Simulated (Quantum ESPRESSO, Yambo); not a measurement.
GaN (F-43m), treated twice.

Symmetry: F-43m, No. 216, cubic system. Conventional cell: a = 4.507 Å, b = 4.507 Å, c = 4.507 Å, α = 90.00°, β = 90.00°, γ = 90.00°. Ga has 4 N at 1.95 Å nearest. Nearest to N lie 4 Ga at 1.95 Å. Farther neighbours and most contacts between anions are not listed.

```
Ga N
1.0
     0.00000    2.25350    2.25350
     2.25350    0.00000    2.25350
     2.25350    2.25350    0.00000
Ga N
1 1
Cartesian
  0.0000 0.0000 0.0000
  3.3803 3.3803 3.3803
```

The cell and positions are those that the Materials Project relaxed with its own functionals (PBE, PBE+U or r2SCAN), kept fixed. This is not the form that GaN usually takes at ambient conditions.

The first (Yambo, G0W0 on PBE, norm-conserving files, 6×6×6 mesh, 123 bands, screening to 231.3 eV, Godby-Needs plasmon pole) moved the gap on the mesh from 1.75 eV to 2.61 eV.

**Question.** What gap does the second give (Yambo, G0W0 on PBE, norm-conserving files, 6×6×6 mesh, 283 bands, screening to 353.7 eV, Godby-Needs plasmon pole)?

2.65 eV, that is +0.04 eV from the first. More bands and a higher cutoff deepen the correlation part, unequally for the two edges.

In the G0W0 run levels were corrected at 1 k point alone, so a gap called «on the mesh» is the least over those, and an edge elsewhere would be missed.

The many-body steps are scalar-relativistic: spin-orbit coupling is not in them.

Wall times in the study that this comes from, which may hold more runs than are used here (PBE, GaN, 2 atoms, cutoff 104 Ry), all on 8 MPI ranks of Arm Neoverse V1, shared host:

| program | run | k-mesh | bands | screening cutoff | frequencies | wall time |
| --- | --- | --- | --- | --- | --- | --- |
| Quantum ESPRESSO's pw.x | SCF | 8×8×8 | – | – | – | 4.4 s |
| Quantum ESPRESSO's pw.x | states at fixed density | 6×6×6 | 283 | – | – | 26 s |

Each time is that of one step. Some steps read the files of earlier runs, which need not all be listed here.

[Paths, hosts, dates, memory and timing lines, banners, echoed tables and standing remarks are left out of the program output.]

[Logs are printed without paths, hosts, clocks, repeated set-up lines and the standing remarks that a program may print on its own settings, such as how far it seeks lower states.]

[Runs of the session that timed out or met a known fault of the program may be left out.]

[Hosts, paths, dates, database ids (printed as entryN), source tags and the programs' standing remarks are cut or masked in the printed files.]

[This study's Quantum ESPRESSO runs used version 7.5.]
